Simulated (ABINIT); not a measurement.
# Beyond one shot: NaCl (Fm-3m)

How far does self-consistency move the gap of NaCl (Fm-3m)?

Program: ABINIT 10.8.3. Level of theory: PBE and many-body steps on it, plane waves. Results are calculated unless marked as measured.

The database entry behind the starting cell differs from later determinations by our own check (an axis about 0.4 % short against later determinations), so it need not match the best structure at ambient conditions.

## (1) Starting point

The structure is cubic, space group Fm-3m (No. 225). Conventional cell: a = 5.620 Å, b = 5.620 Å, c = 5.620 Å, α = 90.00°, β = 90.00°, γ = 90.00°. Nearest to Na lie 6 Cl at 2.81 Å. Cl has 6 Na at 2.81 Å nearest. Farther neighbours and most contacts between anions are not listed.

The cell and positions come from the Crystallography Open Database and are kept as given unless a step says otherwise.

## (2) Empty states on the mesh, 4×4×4 mesh, 88 bands

This step: ABINIT 10.8.3; DFT, PBE, plane waves, norm-conserving pseudopotentials.

The sums over transitions need many empty states on a uniform mesh; this step solves for them.

run.abi

```
acell 3*1.0 Angstrom
rprim 
  0.000000000000 2.810000000000 2.810000000000
  2.810000000000 0.000000000000 2.810000000000
  2.810000000000 2.810000000000 0.000000000000
ntypat 2
znucl 11 17
natom 2
typat 1 2
xred 
  0.000000000000 0.000000000000 0.000000000000
  0.500000000000 0.500000000000 0.500000000000
pp_dirpath "pseudos"
pseudos "Na.upf, Cl.upf"
ecut 38
ngkpt 4 4 4
nshiftk 1
shiftk 0 0 0
kptopt 1
chksymbreak 0
iscf -2
irdden 1
istwfk *1
nband 88
nbdbuf 8
tolwfr 1e-09
nstep 60
prtvol 0
indata_prefix "in"
outdata_prefix "out"
tmpdata_prefix "tmp"
```

Run with:

```sh
> OMP_NUM_THREADS=1 mpirun -n 8 abinit run.abi > log
```

Numbers of over 12 decimals in the logs are rounded to 6 here.

The program printed:

```text
.Version 10.8.3 of ABINIT. v10.8.2 released Aug 2026.

 Symmetries : space group Fm -3 m (#225); Bravais cF (face-center cubic)
[... echo of the input left out ...]
== DATASET  1 ==================================================================
-   mpi_nproc: 8, omp_nthreads: 1 (-1 if OMP is not activated)

--- !DatasetInfo
iteration_state: {dtset: 1, }
dimensions: {natom: 2, nkpt: 8, mband: 88, nsppol: 1, nspinor: 1, nspden: 1, mpw: 3383, }
cutoff_energies: {ecut:  38.0, pawecutdg:  -1.0, }
[...]
2.80427    2.88683    2.90839    2.90839    2.90839    2.91871    2.91871    2.91871
   3.02479    3.02479    3.02479    3.04581    3.10904    3.10905    3.18257    3.18592
 prteigrs : prtvol=0 or 1, do not print more k-points.

== END DATASET(S) ==============================================================
================================================================================

 -outvars: echo values of variables after computation  --------
            nband          88
             nkpt           8
          spgroup         225
 [... the other variables as echoed above ...]

 Calculation completed.
```

The job ended after 6.1 s (8 MPI ranks of AMD EPYC 9R45, shared host; peak memory 0.59 GiB; 47 s of CPU time).

This step gave:

```
gap                                                           : 5.150 eV
k of the valence top                                          : 0, 0, 0
k of the conduction bottom                                    : 0, 0, 0
least direct gap                                              : 5.150 eV
k points computed                                             : 8
lowest point of the top converged band, above the valence top : 76.1511 eV
```

On this mesh the gap is 5.150 eV.

The density comes from a self-consistent run that is not shown.

## (3) Screening, 4×4×4 mesh, 80 bands, screening to 136.1 eV

The RPA dielectric matrix is built and inverted for each q.

This step: RPA screening on PBE, plane waves, norm-conserving pseudopotentials.

run.abi: that of step 2 with these lines changed.

```diff
@@ -20,10 +20,11 @@
 chksymbreak 0
-iscf -2
-irdden 1
 istwfk *1
-nband 88
-nbdbuf 8
-tolwfr 1e-09
-nstep 60
-prtvol 0
+occopt 1
+irdwfk 1
+optdriver 3
+nband 80
+ecuteps 5
+inclvkb 2
+awtr 1
+symchi 1
 indata_prefix "in"
```

The program printed:

```text
.Version 10.8.3 of ABINIT. v10.8.2 released Aug 2026.

 Symmetries : space group Fm -3 m (#225); Bravais cF (face-center cubic)
[... echo of the input left out ...]
== DATASET  1 ==================================================================
-   mpi_nproc: 8, omp_nthreads: 1 (-1 if OMP is not activated)

--- !DatasetInfo
iteration_state: {dtset: 1, }
dimensions: {natom: 2, nkpt: 8, mband: 80, nsppol: 1, nspinor: 1, nspden: 1, mpw: 3383, }
cutoff_energies: {ecut:  38.0, pawecutdg:  -1.0, }
electrons: {nelect:   1.60000000E+01, charge:   0.00000000E+00, occopt:   1.00000000E+00, tsmear:   1.00000000E-02, }

 SCREENING: Calculation of the susceptibility and dielectric matrices

 Based on a program developped by R.W. Godby, V. Olevano, G. Onida, and L. Reining.
 Incorporated in ABINIT by V. Olevano, G.-M. Rignanese, and M. Torrent.
.Using double precision arithmetic ; gwpc =  8

[... cell and pseudopotentials left out ...]
--------------------------------------------------------------------------------

 ==== K-mesh for the wavefunctions ====
 Number of points in the irreducible wedge :     8
[... list of points left out ...]
 Together with 48 symmetry operations and time-reversal symmetry
 yields    64 points in the full Brillouin Zone.

 ==== Q-mesh for the screening function ====
 Number of points in the irreducible wedge :     8
[... list of points left out ...]
 Together with 48 symmetry operations and time-reversal symmetry
 yields    64 points in the full Brillouin Zone.

 setmesh: FFT mesh size selected  =    30x   30x   30
          total number of points  =        27000

 vcoul_init : cutoff-mode = AUXILIARY_FUNCTION
 q-points for optical limit:   1
     1)      0.000010    0.000020    0.000030

- screening: taking advantage of time-reversal symmetry
- Maximum band index for partially occupied states nbvw = 8
- Remaining bands to be divided among processors   nbcw = 72
- Number of bands treated by each node ~9

 Number of electrons calculated from density =   16.0000; Expected =   16.0000
 average of density, n =  0.053429
 r_s =    1.6471
 omega_plasma =   22.2968 [eV]

 calculating chi0 at frequencies [eV] :
  1    0.000000E+00    0.000000E+00
  2    0.000000E+00    2.229681E+01

--------------------------------------------------------------------------------
  q-point number  1        q = ( 0.000000, 0.000000, 0.000000) [r.l.u.]
--------------------------------------------------------------------------------
[... chi0 elements left out ...]
 For q-point:  0.000010 0.000020 0.000030
  dielectric constant =   2.3808
  dielectric constant without local fields =   2.7950

  Average fulfillment of the sum rule on Im[epsilon] for q-point    1 :     56.09  [%]
[... wings left out ...]
  q-point number  2        q = ( 0.250000, 0.000000, 0.000000) [r.l.u.]
--------------------------------------------------------------------------------
[... chi0 elements left out ...]
  Average fulfillment of the sum rule on Im[epsilon] for q-point    2 :     65.42  [%]

 [... 6 further q-points ...]
```

The job ended after 4.8 s (8 MPI ranks; peak memory 1.3 GiB).

This step gave:

- ε∞ with local fields, on this mesh, along the program's q direction: 2.381
- the same without local fields: 2.795
- plasma frequency: 22.30 eV
- plane waves in the screening matrix: 169

Local fields lower ε∞ by 15 %. On a Γ-centred mesh this coarse the value itself is usually too large, while a short band sum pulls it down.

## (4) G0W0

The self-energy is evaluated for the states that the input lists, and the levels follow from it, in one-shot runs by the linearised quasiparticle equation.

This step: G0W0 on PBE, plane waves, norm-conserving pseudopotentials.

run.abi: that of step 3 with these lines changed.

```diff
@@ -23,8 +23,15 @@
 irdwfk 1
-optdriver 3
+optdriver 4
 nband 80
+gwcalctyp 0
+ecutsigx 38
+symsigma 1
+nkptgw 1
+kptgw 
+  0.0000000000 0.0000000000 0.0000000000
+bdgw 
+  6 12
 ecuteps 5
-inclvkb 2
-awtr 1
-symchi 1
+irdscr 1
+ppmodel 1
 indata_prefix "in"
```

The program printed:

```text
.Version 10.8.3 of ABINIT. v10.8.2 released Aug 2026.

 Symmetries : space group Fm -3 m (#225); Bravais cF (face-center cubic)
[... echo of the input left out ...]
== DATASET  1 ==================================================================
-   mpi_nproc: 8, omp_nthreads: 1 (-1 if OMP is not activated)

--- !DatasetInfo
iteration_state: {dtset: 1, }
dimensions: {natom: 2, nkpt: 8, mband: 80, nsppol: 1, nspinor: 1, nspden: 1, mpw: 3383, }
cutoff_energies: {ecut:  38.0, pawecutdg:  -1.0, }
electrons: {nelect:   1.60000000E+01, charge:   0.00000000E+00, occopt:   1.00000000E+00, tsmear:   1.00000000E-02, }

 SIGMA: Calculation of the GW corrections

 Based on a program developped by R.W. Godby, V. Olevano, G. Onida, and L. Reining.
 Incorporated in ABINIT by V. Olevano, G.-M. Rignanese, and M. Torrent.
.Using double precision arithmetic ; gwpc =  8

[... cell and pseudopotentials left out ...]
--------------------------------------------------------------------------------

 ==== K-mesh for the wavefunctions ====
 Number of points in the irreducible wedge :     8
[... list of points left out ...]
 Together with 48 symmetry operations and time-reversal symmetry
 yields    64 points in the full Brillouin Zone.

 ==== Q-mesh for screening function ====
 Number of points in the irreducible wedge :     8
[... list of points left out ...]
 Together with 48 symmetry operations and time-reversal symmetry
 yields    64 points in the full Brillouin Zone.

 vcoul_init : cutoff-mode = AUXILIARY_FUNCTION
 q-points for optical limit:   1
     1)      0.000010    0.000020    0.000030
 setmesh: FFT mesh size selected  =    45x   45x   45
          total number of points  =        91125

 Number of electrons calculated from density =   16.0000; Expected =   16.0000
 average of density, n =  0.053429
 r_s =    1.6471
 omega_plasma =   22.2968 [eV]

 === KS Band Gaps ===
  >>>> For spin  1
   Minimum direct gap =   5.1497 [eV], located at k-point      :   0.0000  0.0000  0.0000
   Fundamental gap    =   5.1497 [eV], Top of valence bands at :   0.0000  0.0000  0.0000
                                       Bottom of conduction at :   0.0000  0.0000  0.0000
 SIGMA fundamental parameters:
 PLASMON POLE MODEL  1
 number of plane-waves for SigmaX                 3383
 number of plane-waves for SigmaC and W            169
 number of plane-waves for wavefunctions          3383
 number of bands                                    80
 number of independent spin polarizations            1
 number of spinorial components                      1
 number of k-points in IBZ                           8
 number of q-points in IBZ                           8
 number of symmetry operations                      48
 number of k-points in BZ                           64
 number of q-points in BZ                           64
 number of frequencies for dSigma/dE                 9
 frequency step for dSigma/dE [eV]                0.25
 number of omega for Sigma on real axis              0
 max omega for Sigma on real axis  [eV]           0.00
 zcut for avoiding poles [eV]                     0.10

 EPSILON^-1 parameters (SCR file):
 dimension of the eps^-1 matrix on file            169
 dimension of the eps^-1 matrix used               169
 number of plane-waves for wavefunctions          3383
 number of bands                                    80
 number of q-points in IBZ                           8
 number of frequencies                               2
 number of real frequencies                          1
 number of imag frequencies                          1

 matrix elements of self-energy operator (all in [eV])

 Perturbative Calculation

--- !SelfEnergy_ee
iteration_state: {dtset: 1, }
kpoint     : [   0.000,    0.000,    0.000, ]
spin       : 1
KS_gap     :    5.150
QP_gap     :    7.987
Delta_QP_KS:    2.837
data: !SigmaeeData |
     Band     E0 <VxcDFT>   SigX SigC(E0)      Z dSigC/dE  Sig(E)    E-E0       E
        6  -0.539 -14.493 -18.927   2.045   0.812  -0.231 -16.433  -1.940  -2.478
        7  -0.539 -14.493 -18.927   2.045   0.812  -0.231 -16.433  -1.940  -2.478
        8  -0.539 -14.493 -18.927   2.045   0.812  -0.231 -16.433  -1.940  -2.478
        9   4.611  -8.178  -4.163  -2.977   0.865  -0.157  -7.280   0.898   5.509
       10  10.523  -8.376  -3.599  -3.177   0.861  -0.162  -6.999   1.377  11.901
       11  10.523  -8.376  -3.599  -3.177   0.861  -0.162  -6.999   1.377  11.901
       12  10.523  -8.376  -3.599  -3.177   0.861  -0.162  -6.999   1.377  11.901

== END DATASET(S) ==============================================================
================================================================================

 -outvars: echo values of variables after computation  --------
           etotal      0.0000000000E+00
            nband          80
             nkpt           8
          spgroup         225
 [... the other variables as echoed above ...]

 Calculation completed.
```

Run time: 2.7 s. Hardware: 8 MPI ranks; peak memory 0.18 GiB; 20 s of CPU time.

Numbers from this step:

```yaml
g0w0_gap_on_the_points_computed: 7.987 eV
starting_gap_on_the_mesh: 5.150 eV
k_of_the_valence_top: 0, 0, 0
k_of_the_conduction_bottom: 0, 0, 0
z_at_the_valence_top: 0.812
z_at_the_conduction_bottom: 0.865
least_direct_g0w0_gap_on_the_computed_points: 7.987 eV
```

The gap on the mesh goes from 5.15 eV to 7.99 eV, a correction of +2.84 eV.

## (5) QSGW, cycle 1

This step: QSGW on PBE, plane waves, norm-conserving pseudopotentials.

run.abi: that of step 4 with these lines changed.

```diff
@@ -25,10 +25,24 @@
 nband 80
-gwcalctyp 0
+gwcalctyp 28
 ecutsigx 38
-symsigma 1
-nkptgw 1
+symsigma 0
+nkptgw 8
 kptgw 
   0.0000000000 0.0000000000 0.0000000000
+  0.2500000000 0.0000000000 0.0000000000
+  0.5000000000 0.0000000000 0.0000000000
+  0.2500000000 0.2500000000 0.0000000000
+  0.5000000000 0.2500000000 0.0000000000
+  -0.2500000000 0.2500000000 0.0000000000
+  0.5000000000 0.5000000000 0.0000000000
+  -0.2500000000 0.5000000000 0.2500000000
 bdgw 
-  6 12
+  1 30
+  1 30
+  1 30
+  1 30
+  1 30
+  1 30
+  1 30
+  1 30
 ecuteps 5
@@ -36,2 +50,3 @@
 ppmodel 1
+rhoqpmix 0.3
 indata_prefix "in"
```

The program printed:

```text
.Version 10.8.3 of ABINIT. v10.8.2 released Aug 2026.

 Symmetries : space group Fm -3 m (#225); Bravais cF (face-center cubic)
[... echo of the input left out ...]
== DATASET  1 ==================================================================
-   mpi_nproc: 8, omp_nthreads: 1 (-1 if OMP is not activated)

--- !DatasetInfo
iteration_state: {dtset: 1, }
dimensions: {natom: 2, nkpt: 8, mband: 80, nsppol: 1, nspinor: 1, nspden: 1, mpw: 3383, }
cutoff_energies: {ecut:  38.0, pawecutdg:  -1.0, }
electrons: {nelect:   1.60000000E+01, charge:   0.00000000E+00, occopt:   1.00000000E+00, tsmear:   1.00000000E-02, }

 SIGMA: Calculation of the GW corrections

 Based on a program developped by R.W. Godby, V. Olevano, G. Onida, and L. Reining.
 Incorporated in ABINIT by V. Olevano, G.-M. Rignanese, and M. Torrent.
.Using double precision arithmetic ; gwpc =  8

[... cell and pseudopotentials left out ...]
--------------------------------------------------------------------------------

 ==== K-mesh for the wavefunctions ====
 Number of points in the irreducible wedge :     8
[... list of points left out ...]
 Together with 48 symmetry operations and time-reversal symmetry
 yields    64 points in the full Brillouin Zone.

 ==== Q-mesh for screening function ====
 Number of points in the irreducible wedge :     8
[... list of points left out ...]
 Together with 48 symmetry operations and time-reversal symmetry
 yields    64 points in the full Brillouin Zone.

 vcoul_init : cutoff-mode = AUXILIARY_FUNCTION
 q-points for optical limit:   1
     1)      0.000010    0.000020    0.000030
 setmesh: FFT mesh size selected  =    45x   45x   45
          total number of points  =        91125

 Number of electrons calculated from density =   16.0000; Expected =   16.0000
[...]
QP_gap     :   12.121
Delta_QP_KS:    3.967
data: !SigmaeeData |
     Band     E_DFT   <VxcDFT>   E(N-1)  <Hhartree>   SigX  SigC[E(N-1)]    Z     dSigC/dE  Sig[E(N)]  DeltaE  E(N)_pert E(N)_diago
[...]
--- !SelfEnergy_ee
iteration_state: {dtset: 1, }
kpoint     : [  -0.250,    0.500,    0.250, ]
spin       : 1
KS_gap     :    9.609
QP_gap     :   13.759
Delta_QP_KS:    4.151
data: !SigmaeeData |
     Band     E_DFT   <VxcDFT>   E(N-1)  <Hhartree>   SigX  SigC[E(N-1)]    Z     dSigC/dE  Sig[E(N)]  DeltaE  E(N)_pert E(N)_diago
[...]
29    31.224    -7.507    31.224    38.731    -1.440    -5.763     1.000     0.000    -7.202     0.305    31.529    31.576
       30    31.430    -9.602    31.430    41.032    -2.534    -6.052     1.000     0.000    -8.586     1.016    32.446    32.520

 New Fermi energy :        4.980425E-02 Ha ,    1.355243E+00 eV
 New Exchange energy :    -9.327084E+00 Ha ,   -2.538029E+02 eV

 === QP Band Gaps ===
  >>>> For spin  1
   Minimum direct gap =   8.5640 [eV], located at k-point      :   0.0000  0.0000  0.0000
   Fundamental gap    =   8.5640 [eV], Top of valence bands at :   0.0000  0.0000  0.0000
                                       Bottom of conduction at :   0.0000  0.0000  0.0000

 writing QP data on file : out_QPS

 Convergence of QP corrections
 >>>>> For spin  1 <<<<<
.  kptgw no:  1; Maximum DeltaE = (  -6.605  -0.000) for band index:  4
.  kptgw no:  2; Maximum DeltaE = (  -6.579   0.050) for band index:  2
.  kptgw no:  3; Maximum DeltaE = (  -6.567   0.013) for band index:  3
[...]
.  kptgw no:  7; Maximum DeltaE = (  -6.617   0.007) for band index:  2
.  kptgw no:  8; Maximum DeltaE = (  -6.584   0.051) for band index:  3

== END DATASET(S) ==============================================================
================================================================================

 -outvars: echo values of variables after computation  --------
           etotal      0.0000000000E+00
            nband          80
             nkpt           8
          spgroup         225
 [... the other variables as echoed above ...]

 Calculation completed.
```

Run time: 78 s. Hardware: 8 MPI ranks; peak memory 4.3 GiB; 10 min of CPU time.

Numbers from this step:

| Property | Result |
| --- | --- |
| quasiparticle gap on the mesh | 8.564 eV |
| gap of the density functional on the mesh | 5.150 eV |
| k of the valence top | 0, 0, 0 |
| k of the conduction bottom | 0, 0, 0 |
| Z at the valence top | 1 |
| Z at the conduction bottom | 1 |
| least direct quasiparticle gap on the computed points | 8.564 eV |

Against G0W0 in ABINIT (4×4×4 mesh, 80 bands, screening to 136.1 eV, Godby-Needs plasmon pole), the gap moves by +0.577 eV.

[end of part 1 of 4]

[Paths, hosts, dates, memory and timing lines, banners, echoed tables and standing remarks are left out of the program output.]

[Logs are printed without paths, hosts, clocks, repeated set-up lines and the standing remarks that a program may print on its own settings, such as how far it seeks lower states.]

[Runs of the session that timed out or met a known fault of the program may be left out.]

[Hosts, paths, dates, database ids (printed as entryN), source tags and the programs' standing remarks are cut or masked in the printed files.]

[G0W0 gaps are taken among the corrected bands and points alone; a level outside them can change the order at an edge.]

[Where the unnamed code stands beside ABINIT at settings called matched, ABINIT's density can come from a denser mesh and the files from another edition; pairs whose starting gaps differed by over 0.03 eV were left out, so agreement reads better than it is.]
